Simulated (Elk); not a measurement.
# AlP: convergence and level of theory in optics

Aim: to see which settings the spectrum of AlP depends on, and what each costs. The cell comes from an older database entry, whose edges can differ from later determinations, mostly by under a per cent.

Program: Elk 11.2.3 (patched build). Level of theory: DFT, PBE, all-electron APW+lo, Dirac cores, scalar-relativistic bands, independent-particle optical response without local fields. Results are calculated unless marked as measured.

The database entry behind the starting cell differs from later determinations by our own check (0.1 to 0.3 % short, probably kX units), so it need not match the best structure at ambient conditions.

### 1. The structure

It takes space group F-43m (No. 216, cubic). The conventional cell has a = 5.451 Å, b = 5.451 Å, c = 5.451 Å, α = 90.00°, β = 90.00°, γ = 90.00°. P has 4 Al at 2.36 Å nearest. Nearest to Al lie 4 P at 2.36 Å. Farther neighbours are not listed.

### 2. Ground state

First the ground state: is it a metal or has it a gap?

This step: DFT, PBE, all-electron APW+lo, Dirac cores, scalar-relativistic bands, ground state (Elk 11.2.3 (patched build)).

elk.in reads:

```
tasks
  0
  120

xctype
  20

nempty
  12

lorbcnd
  .true.

rgkmax
  7.0

swidth
  0.0018375

maxscl
  100

epsengy
  1e-05

sppath
  './'

avec
  0.000000000000 5.150448552668 5.150448552668
  5.150448552668 0.000000000000 5.150448552668
  5.150448552668 5.150448552668 0.000000000000

atoms
  2
  'P.in'
  1
  0.750000000000 0.750000000000 0.750000000000   0.000 0.000 0.000
  'Al.in'
  1
  0.000000000000 0.000000000000 0.000000000000   0.000 0.000 0.000

ngridk
  11 11 11
```

On the command line:

```console
OMP_NUM_THREADS=4 elk
```

Numbers of over 12 decimals in the logs are rounded to 6 here.

The log of the run:

```text
┌─────────────────────────┐
│ Elk code version 11.2.3 │
└─────────────────────────┘

All units are atomic (Hartree, Bohr, etc.)

┌─────────────────────────────────────────────────┐
│ Ground-state run starting from atomic densities │
└─────────────────────────────────────────────────┘

Lattice vectors :
   0.000000000       5.150448553       5.150448553
   5.150448553       0.000000000       5.150448553
   5.150448553       5.150448553       0.000000000

Reciprocal lattice vectors :
 -0.6099648645      0.6099648645      0.6099648645
[...]
species : 1 (P)
   atom 1                    :    13.49551023     (  0.3187587204E-03)
  species : 2 (Al)
   atom 1                    :    11.28497422     (  0.4737277317E-03)
 total in muffin-tins        :    24.78048445
 total calculated charge     :    27.99906421
 total charge                :    28.00000000
 error                       :   0.9357947924E-03

┌──────────────────────────────┐
│ Self-consistent loop stopped │
└──────────────────────────────┘

Warning : core states of species 1 leak from the muffin-tin :   0.3187587204E-03

Warning : core states of species 2 leak from the muffin-tin :   0.4737277317E-03

Wrote STATE.OUT
[key lines of the parts left out:]
total energy                :     -584.96648117709
```

Run time: 13 s. Hardware: 4 threads of Arm Neoverse V2, shared host; peak memory 0.09 GiB; 47 s of CPU time.

Numbers from this step:

| Property | Result |
| --- | --- |
| total energy | -585.0 Ha |
| Fermi energy | 5.159 eV |
| DOS at the Fermi level | 3.88e-8 states/eV/cell |
| gap on the k-mesh | 1.631 eV |
| direct gap on the mesh | 3.344 eV |

There is a gap, 1.63 eV on this mesh (points off the mesh can give less), so no carriers' term is needed.

### 3. Independent particles

The spectrum is a sum over vertical transitions between filled and empty bands at the fixed density, so many empty bands are needed.

This step: DFT, PBE, all-electron APW+lo, Dirac cores, scalar-relativistic bands, independent-particle optical response without local fields (Elk 11.2.3 (patched build)).

elk.in, as its differences from that of step 2:

```diff
@@ -1,4 +1,6 @@
 tasks
-  0
-  120
+  121
+
+optcomp
+  1 1
 
@@ -17,9 +19,7 @@
 swidth
-  0.0018375
+  0.0055124
 
-maxscl
-  100
-
-epsengy
-  1e-05
+wplot
+  400 100 0
+  0.0 0.51449
```

On the command line:

```console
OMP_NUM_THREADS=4 elk
```

The log of the run:

```text
┌─────────────────────────────────┐
│ Elk code version 11.2.3 started │
└─────────────────────────────────┘

Info(readinput): the functional depends on the density's gradient
 muffin-tin radial points multiplied by    2.00000
 (not where nrmtscf is given)

┌────────────────────┐
│ Current task : 121 │
└────────────────────┘

Info(findsymcrys): atomic basis shift (lattice) :
  0.2500000000      0.2500000000      0.2500000000
See GEOMETRY.OUT for new atomic positions

Info(dielectric):
 dielectric tensor written to EPSILON_ij.OUT
 optical conductivity written to SIGMA_ij.OUT
 for components
  i = 1, j = 1

┌──────────────────┐
│ Elk code stopped │
└──────────────────┘
```

Wall time 1 s (4 threads); peak memory 0.04 GiB; 4.2 s of CPU time.

This step gave:

* electronic dielectric constant ε∞, mean over x, y and z (by symmetry where fewer were run): 8.591
* main peak of Im epsilon, first axis: 4.509 eV

Values under the direct gap are tails of Lorentzian lines. Im ε, E ∥ x against photon energy; read off at these points:

photon energy (eV), Im ε, E ∥ x and a bar:
```
     0.00        0.0 
     0.50        0.0 
     1.00        0.1 
     1.50        0.2 
     2.00        0.3 
     2.50        0.5 #
     3.00        1.1 #
     3.50        4.2 #####
     4.00       14.3 #################
     4.50       26.0 ##############################
     5.00       19.0 ######################
     5.50       14.8 #################
     5.63       16.7 ###################
     6.00        8.5 ##########
     6.50        7.6 #########
     7.00        5.0 ######
     7.50        4.6 #####
     8.00        3.8 ####
     8.50        2.2 ###
     9.00        2.1 ##
     9.50        1.7 ##
    10.00        1.4 ##
    10.50        1.1 #
    11.00        0.7 #
    11.50        0.6 #
    12.00        0.6 #
    12.50        0.5 #
    13.00        0.3 
    13.50        0.3
```

The Im ε, E ∥ x has its highest peak at 4.51 eV. 

### 4. Scissors of 0.25 eV

The gap is opened by hand; the transitions move up and the static response falls.

elk.in, as its differences from that of step 3:

```diff
@@ -25,2 +25,5 @@
 
+scissor
+  0.009187
+
 sppath
```

On the command line:

```console
OMP_NUM_THREADS=4 elk
```

The log of the run:

```text
┌─────────────────────────────────┐
│ Elk code version 11.2.3 started │
└─────────────────────────────────┘

Info(readinput): the functional depends on the density's gradient
 muffin-tin radial points multiplied by    2.00000
 (not where nrmtscf is given)

┌────────────────────┐
│ Current task : 121 │
└────────────────────┘

Info(findsymcrys): atomic basis shift (lattice) :
  0.2500000000      0.2500000000      0.2500000000
See GEOMETRY.OUT for new atomic positions

Info(dielectric):
 dielectric tensor written to EPSILON_ij.OUT
 optical conductivity written to SIGMA_ij.OUT
 for components
  i = 1, j = 1

┌──────────────────┐
│ Elk code stopped │
└──────────────────┘
```

Elapsed: 1.1 s, on 4 threads; peak memory 0.04 GiB; 4.2 s of CPU time.

This step gave:

- electronic dielectric constant ε∞, mean over x, y and z (by symmetry where fewer were run): 8.230
- main peak of Im epsilon, first axis: 4.758 eV

The runs together. The Im ε by photon energy; read off at these points:

```
photon energy (eV)  base run  scissors of 0.25 eV
              0.00         0                    0
              0.50    0.0493               0.0419
              1.00     0.106               0.0897
              1.50     0.182                0.151
              2.00     0.300                0.242
              2.50     0.518                0.396
              3.00      1.08                0.725
              3.50      4.22                 1.93
              4.00      14.3                 9.33
              4.50      26.0                 22.7
              4.76      20.1                 26.1
              5.00      19.0                 20.2
              5.50      14.8                 15.9
              5.63      16.7                 14.4
              6.00      8.51                 14.1
              6.50      7.56                 7.69
              7.00      4.97                 5.03
              7.50      4.65                 4.68
              8.00      3.83                 4.13
              8.50      2.24                 2.49
              9.00      2.14                 1.91
              9.50      1.68                 1.98
             10.00      1.40                 1.16
             10.50      1.07                 1.52
             11.00     0.712                0.751
             11.50     0.622                0.817
             12.00     0.639                0.549
             12.50     0.453                0.499
             13.00     0.342                0.445
             13.50     0.333                0.341
```

ε∞ goes from 8.59 to 8.23 and the main peak goes from 4.51 to 4.76 eV, at about the same cost with the bands' step included (this step alone took 1.1 s, against 1 s).

The Im ε (base run) has its highest peak at 4.51 eV. 

### 5. Scissors of 0.5 eV

elk.in, as its differences from that of step 4:

```diff
@@ -26,3 +26,3 @@
 scissor
-  0.009187
+  0.018375
```

On the command line:

```console
OMP_NUM_THREADS=4 elk
```

The log of the run:

```text
┌─────────────────────────────────┐
│ Elk code version 11.2.3 started │
└─────────────────────────────────┘

Info(readinput): the functional depends on the density's gradient
 muffin-tin radial points multiplied by    2.00000
 (not where nrmtscf is given)

┌────────────────────┐
│ Current task : 121 │
└────────────────────┘

Info(findsymcrys): atomic basis shift (lattice) :
  0.2500000000      0.2500000000      0.2500000000
See GEOMETRY.OUT for new atomic positions

Info(dielectric):
 dielectric tensor written to EPSILON_ij.OUT
 optical conductivity written to SIGMA_ij.OUT
 for components
  i = 1, j = 1

┌──────────────────┐
│ Elk code stopped │
└──────────────────┘
```

Run time: 1.1 s. Hardware: 4 threads; peak memory 0.04 GiB.

Read-outs, printed or worked out from the files:

- electronic dielectric constant ε∞, mean over x, y and z (by symmetry where fewer were run): 7.902
- main peak of Im epsilon, first axis: 5.008 eV

The runs together. The Im ε by photon energy; read off at these points:

| photon energy (eV) | base run | scissors of 0.5 eV |
| --- | --- | --- |
| 0.00 | 0 | 0 |
| 0.50 | 0.0493 | 0.0360 |
| 1.00 | 0.106 | 0.0765 |
| 1.50 | 0.182 | 0.127 |
| 2.00 | 0.300 | 0.199 |
| 2.50 | 0.518 | 0.313 |
| 3.00 | 1.08 | 0.529 |
| 3.50 | 4.22 | 1.09 |
| 4.00 | 14.3 | 4.24 |
| 4.50 | 26.0 | 14.3 |
| 5.00 | 19.0 | 26.0 |
| 5.50 | 14.8 | 19.0 |
| 5.63 | 16.7 | 16.9 |
| 6.00 | 8.51 | 14.8 |
| 6.50 | 7.56 | 8.51 |
| 7.00 | 4.97 | 7.58 |
| 7.50 | 4.65 | 4.97 |
| 8.00 | 3.83 | 4.65 |
| 8.50 | 2.24 | 3.83 |
| 9.00 | 2.14 | 2.24 |
| 9.50 | 1.68 | 2.14 |
| 10.00 | 1.40 | 1.68 |
| 10.50 | 1.07 | 1.41 |
| 11.00 | 0.712 | 1.07 |
| 11.50 | 0.622 | 0.714 |
| 12.00 | 0.639 | 0.623 |
| 12.50 | 0.453 | 0.640 |
| 13.00 | 0.342 | 0.454 |
| 13.50 | 0.333 | 0.343 |

ε∞ goes from 8.59 to 7.90 and the main peak goes from 4.51 to 5.01 eV, at about the same cost with the bands' step included (this step alone took 1.1 s, against 1 s).

The Im ε (base run) has its highest peak at 4.51 eV. 

### 6. Scissors of 0.75 eV

A scissors shift moves all empty bands up rigidly, as a cheap stand-in for the quasiparticle correction.

elk.in, as its differences from that of step 5:

```diff
@@ -26,3 +26,3 @@
 scissor
-  0.018375
+  0.027562
```

On the command line:

```console
OMP_NUM_THREADS=4 elk
```

The log of the run:

```text
┌─────────────────────────────────┐
│ Elk code version 11.2.3 started │
└─────────────────────────────────┘

Info(readinput): the functional depends on the density's gradient
 muffin-tin radial points multiplied by    2.00000
 (not where nrmtscf is given)

┌────────────────────┐
│ Current task : 121 │
└────────────────────┘

Info(findsymcrys): atomic basis shift (lattice) :
  0.2500000000      0.2500000000      0.2500000000
See GEOMETRY.OUT for new atomic positions

Info(dielectric):
 dielectric tensor written to EPSILON_ij.OUT
 optical conductivity written to SIGMA_ij.OUT
 for components
  i = 1, j = 1

┌──────────────────┐
│ Elk code stopped │
└──────────────────┘
```

It took 1 s on 4 threads; peak memory 0.04 GiB.

This step gave:

```
electronic dielectric constant ε∞, mean over x, y and z (by symmetry where fewer were run) : 7.604
main peak of Im epsilon, first axis                                                        : 5.259 eV
```

The runs together. The Im ε by photon energy; read off at these points:

| photon energy (eV) | base run | scissors of 0.75 eV |
| --- | --- | --- |
| 0.00 | 0 | 0 |
| 0.50 | 0.0493 | 0.0312 |
| 1.00 | 0.106 | 0.0659 |
| 1.50 | 0.182 | 0.108 |
| 2.00 | 0.300 | 0.166 |
| 2.50 | 0.518 | 0.254 |
| 3.00 | 1.08 | 0.406 |
| 3.50 | 4.22 | 0.733 |
| 4.00 | 14.3 | 1.94 |
| 4.50 | 26.0 | 9.33 |
| 5.00 | 19.0 | 22.7 |
| 5.25 | 15.9 | 26.0 |
| 5.50 | 14.8 | 20.2 |
| 5.63 | 16.7 | 20.9 |
| 6.00 | 8.51 | 15.9 |
| 6.50 | 7.56 | 14.1 |
| 7.00 | 4.97 | 7.69 |
| 7.50 | 4.65 | 5.04 |
| 8.00 | 3.83 | 4.68 |
| 8.50 | 2.24 | 4.14 |
| 9.00 | 2.14 | 2.49 |
| 9.50 | 1.68 | 1.91 |
| 10.00 | 1.40 | 1.98 |
| 10.50 | 1.07 | 1.16 |
| 11.00 | 0.712 | 1.52 |
| 11.50 | 0.622 | 0.752 |
| 12.00 | 0.639 | 0.818 |
| 12.50 | 0.453 | 0.550 |
| 13.00 | 0.342 | 0.501 |
| 13.50 | 0.333 | 0.446 |

ε∞ goes from 8.59 to 7.60 and the main peak goes from 4.51 to 5.26 eV, at about the same cost with the bands' step included (this step alone took 1 s, against 1 s).

The Im ε (base run) has its highest peak at 4.51 eV. 

### 7. Scissors of 1 eV

elk.in, as its differences from that of step 6:

```diff
@@ -26,3 +26,3 @@
 scissor
-  0.027562
+  0.036749
```

On the command line:

```console
OMP_NUM_THREADS=4 elk
```

The log of the run:

```text
┌─────────────────────────────────┐
│ Elk code version 11.2.3 started │
└─────────────────────────────────┘

Info(readinput): the functional depends on the density's gradient
 muffin-tin radial points multiplied by    2.00000
 (not where nrmtscf is given)

┌────────────────────┐
│ Current task : 121 │
└────────────────────┘

Info(findsymcrys): atomic basis shift (lattice) :
  0.2500000000      0.2500000000      0.2500000000
See GEOMETRY.OUT for new atomic positions

Info(dielectric):
 dielectric tensor written to EPSILON_ij.OUT
 optical conductivity written to SIGMA_ij.OUT
 for components
  i = 1, j = 1

┌──────────────────┐
│ Elk code stopped │
└──────────────────┘
```

Run time: 1.1 s. Hardware: 4 threads; peak memory 0.04 GiB; 4.2 s of CPU time.

Numbers from this step:

```
electronic dielectric constant ε∞, mean over x, y and z (by symmetry where fewer were run) : 7.331
main peak of Im epsilon, first axis                                                        : 5.509 eV
```

The runs together. Table of Im ε by photon energy; read off at these points:

```csv
photon energy (eV),base run,scissors of 1 eV
0.00,0,0
0.50,0.0493,0.0272
1.00,0.106,0.0572
1.50,0.182,0.0932
2.00,0.300,0.141
2.50,0.518,0.210
3.00,1.08,0.322
3.50,4.22,0.537
4.00,14.3,1.10
4.50,26.0,4.25
5.00,19.0,14.3
5.50,14.8,26.0
5.63,16.7,22.9
6.00,8.51,19.0
6.50,7.56,14.8
7.00,4.97,8.51
7.50,4.65,7.57
8.00,3.83,4.98
8.50,2.24,4.65
9.00,2.14,3.84
9.50,1.68,2.24
10.00,1.40,2.14
10.50,1.07,1.68
11.00,0.712,1.41
11.50,0.622,1.07
12.00,0.639,0.714
12.50,0.453,0.624
13.00,0.342,0.640
13.50,0.333,0.454
```

ε∞ goes from 8.59 to 7.33 and the main peak goes from 4.51 to 5.51 eV, at about the same cost with the bands' step included (this step alone took 1.1 s, against 1 s).

The Im ε (base run) has its highest peak at 4.51 eV. 

### 8. Scissors of 1.5 eV

elk.in, as its differences from that of step 7:

```diff
@@ -26,3 +26,3 @@
 scissor
-  0.036749
+  0.055124
```

On the command line:

```console
OMP_NUM_THREADS=4 elk
```

The log of the run:

```text
┌─────────────────────────────────┐
│ Elk code version 11.2.3 started │
└─────────────────────────────────┘

Info(readinput): the functional depends on the density's gradient
 muffin-tin radial points multiplied by    2.00000
 (not where nrmtscf is given)

┌────────────────────┐
│ Current task : 121 │
└────────────────────┘

Info(findsymcrys): atomic basis shift (lattice) :
  0.2500000000      0.2500000000      0.2500000000
See GEOMETRY.OUT for new atomic positions

Info(dielectric):
 dielectric tensor written to EPSILON_ij.OUT
 optical conductivity written to SIGMA_ij.OUT
 for components
  i = 1, j = 1

┌──────────────────┐
│ Elk code stopped │
└──────────────────┘
```

Wall time 1 s (4 threads); peak memory 0.04 GiB; 4.2 s of CPU time.

Read-outs, printed or worked out from the files:

| Quantity | Value |
| --- | --- |
| electronic dielectric constant ε∞, mean over x, y and z (by symmetry where fewer were run) | 6.850 |
| main peak of Im epsilon, first axis | 6.009 eV |

The runs together. Table of Im ε by photon energy; read off at these points:

```
photon energy (eV)  base run  scissors of 1.5 eV
              0.00         0                   0
              0.50    0.0493              0.0211
              1.00     0.106              0.0440
              1.50     0.182              0.0707
              2.00     0.300               0.104
              2.50     0.518               0.150
              3.00      1.08               0.218
              3.50      4.22               0.329
              4.00      14.3               0.543
              4.50      26.0                1.10
              5.00      19.0                4.24
              5.50      14.8                14.3
              5.63      16.7                20.0
              6.00      8.51                26.0
              6.50      7.56                19.0
              7.00      4.97                14.8
              7.50      4.65                8.51
              8.00      3.83                7.57
              8.50      2.24                4.98
              9.00      2.14                4.66
              9.50      1.68                3.83
             10.00      1.40                2.24
             10.50      1.07                2.15
             11.00     0.712                1.68
             11.50     0.622                1.41
             12.00     0.639                1.08
             12.50     0.453               0.715
             13.00     0.342               0.625
             13.50     0.333               0.641
```

ε∞ goes from 8.59 to 6.85 and the main peak goes from 4.51 to 6.01 eV, at about the same cost with the bands' step included (this step alone took 1 s, against 1 s).

The Im ε (base run) has its highest peak at 4.51 eV. 

### 9. Scissors of 2 eV

elk.in, as its differences from that of step 8:

```diff
@@ -26,3 +26,3 @@
 scissor
-  0.055124
+  0.073499
```

On the command line:

```console
OMP_NUM_THREADS=4 elk
```

The log of the run:

```text
┌─────────────────────────────────┐
│ Elk code version 11.2.3 started │
└─────────────────────────────────┘

Info(readinput): the functional depends on the density's gradient
 muffin-tin radial points multiplied by    2.00000
 (not where nrmtscf is given)

┌────────────────────┐
│ Current task : 121 │
└────────────────────┘

Info(findsymcrys): atomic basis shift (lattice) :
  0.2500000000      0.2500000000      0.2500000000
See GEOMETRY.OUT for new atomic positions

Info(dielectric):
 dielectric tensor written to EPSILON_ij.OUT
 optical conductivity written to SIGMA_ij.OUT
 for components
  i = 1, j = 1

┌──────────────────┐
│ Elk code stopped │
└──────────────────┘
```

The job ended after 1.1 s (4 threads; peak memory 0.04 GiB; 4.2 s of CPU time).

Numbers from this step:

* electronic dielectric constant ε∞, mean over x, y and z (by symmetry where fewer were run): 6.439
* main peak of Im epsilon, first axis: 6.508 eV

The runs together. Table of Im ε by photon energy; read off at these points:

```
photon energy (eV)  base run  scissors of 2 eV
              0.00         0                 0
              0.50    0.0493            0.0167
              1.00     0.106            0.0346
              1.50     0.182            0.0550
              2.00     0.300            0.0799
              2.50     0.518             0.112
              3.00      1.08             0.157
              3.50      4.22             0.223
              4.00      14.3             0.334
              4.50      26.0             0.547
              5.00      19.0              1.10
              5.50      14.8              4.25
              5.63      16.7              7.07
              6.00      8.51              14.3
              6.50      7.56              26.0
              7.00      4.97              19.0
              7.50      4.65              14.8
              8.00      3.83              8.52
              8.50      2.24              7.58
              9.00      2.14              4.98
              9.50      1.68              4.66
             10.00      1.40              3.83
             10.50      1.07              2.25
             11.00     0.712              2.14
             11.50     0.622              1.68
             12.00     0.639              1.41
             12.50     0.453              1.08
             13.00     0.342             0.716
             13.50     0.333             0.625
```

ε∞ goes from 8.59 to 6.44 and the main peak goes from 4.51 to 6.51 eV, at about the same cost with the bands' step included (this step alone took 1.1 s, against 1 s).

The Im ε (base run) has its highest peak at 4.51 eV. 

[end of part 1 of 2]

[Machine, clock and banner lines and Python warnings are left out of the logs.]

[Logs are printed without paths, hosts, clocks, repeated set-up lines and the standing remarks that a program may print on its own settings, such as how far it seeks lower states.]

[Hosts, paths, dates, database ids (printed as entryN), source tags and the programs' standing remarks are cut or masked in the printed files.]
